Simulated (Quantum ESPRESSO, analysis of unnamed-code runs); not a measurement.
### A hop of S in Al2ZnS4 (Fd-3m), charge +2 (Quantum ESPRESSO)

The cell holds 55 atoms: 16 Al, 8 Zn and 31 S. Cell: a = 9.976 Å, b = 9.976 Å, c = 9.976 Å, α = 90.0°, β = 90.0°, γ = 90.0°. It derives from Al2ZnS4 (space group Fd-3m). Nearest the centre at fractional (0.500, 0.616, 0.500): S55 at 1.56 Å, Al12 at 1.99 Å, Al6 at 1.99 Å, S50 at 2.75 Å, S32 at 2.75 Å, Al1 at 2.97 Å, S43 at 3.09 Å, S29 at 3.09 Å. The cell carries charge +2.

- method: Quantum ESPRESSO plane-wave DFT, PBEsol, GBRV 1.5 PBEsol potentials; relaxation of all atoms of a defect supercell at fixed charge in a uniform background (and 1 further level or step)
- program: Quantum ESPRESSO 7.5
- settings of one run: cutoff 544.228 eV, 200 bands, valence Al: 3.0, Zn: 20.0, S: 6.0 e, potential kinds Al: us, Zn: us, S: us, k points zone centre
- cost: 3 runs, 1.9 h in all on 4 MPI ranks of Arm Neoverse V2, shared host (the runs of this entry)
- notes: The cell carries charge +2 in a uniform background. The program’s warnings: negative rho. Limits: sampling at the zone centre alone can move energies of charged and open-shell states by tenths of an eV or more in cells of this size.
- barrier forward: 1.77 eV
- barrier backward: 1.77 eV
- end less start: 0.00 eV
- hop length: 3.12 Å
- band iterations, as the log counts them: 21

The top of the band lies 1.77 eV above the start and 1.77 eV above the end, which are alike in energy and neighbours. With an assumed prefactor of 1e13 per second it gives one hop a second along this one path at about 690 K; whether such hops link up through the crystal wasn't checked.

[Hosts, paths, dates, database ids (printed as entryN), source tags and the programs' standing remarks are cut or masked in the printed files.]
